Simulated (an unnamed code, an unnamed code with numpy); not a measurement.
Computed results, one entry a study.

**AlN: band edges, effective masses and transport**

It takes space group P6_3mc (No. 186, hexagonal). Conventional cell: a = 3.089 Å, b = 3.089 Å, c = 4.943 Å, α = 90.00°, β = 90.00°, γ = 120.00°. Nearest to Al lie 4 N at 1.88 to 1.89 Å. N has 4 Al at 1.88 to 1.89 Å nearest. Farther neighbours and most contacts between anions are not listed.

```yaml
method: DFT LDA, scalar-relativistic, plane waves, PAW
program: the unnamed code and the unnamed code with numpy post-processing
settings_of_one_run: cutoff 420 eV, 9×9×6 k-mesh, fixed occupations
cost: 7 runs, 16 s in all on 1 × NVIDIA GB200 with 16 threads of Arm Neoverse V2, shared host (the runs of this entry)
notes: The database entry behind the starting cell differs from later determinations by our own check (inner coordinate u about 0.002 short). Semilocal functionals usually give gaps that are too small, and light masses that are too light along with them.
gap: 4.417 eV, direct
valence_band_maximum: k = (0, 0, 0)
conduction_band_minimum: k = (0, 0, 0)
electron_masses_m: 0.309, 0.32, 0.32
hole_masses_m: 0.255, 4.59, 4.59
seebeck_coefficient_at_300_k_p_type_1e19_cm_minus3_x_y_z: 394, 394, 344 µV/K
```

AlN has a direct gap of 4.42 eV at this level, from k = (0, 0, 0) to k = (0, 0, 0), with conductivity masses of 0.32 mₑ (from the curvature) for electrons and 0.69 mₑ for holes. The conduction valley is nearly isotropic.

[Launcher and loader lines and one remark on files are left out of these logs.]

[Logs are printed without paths, hosts, clocks, repeated set-up lines and the standing remarks that a program may print on its own settings, such as how far it seeks lower states.]

[Hosts, paths, dates, database ids (printed as entryN), source tags and the programs' standing remarks are cut or masked in the printed files.]
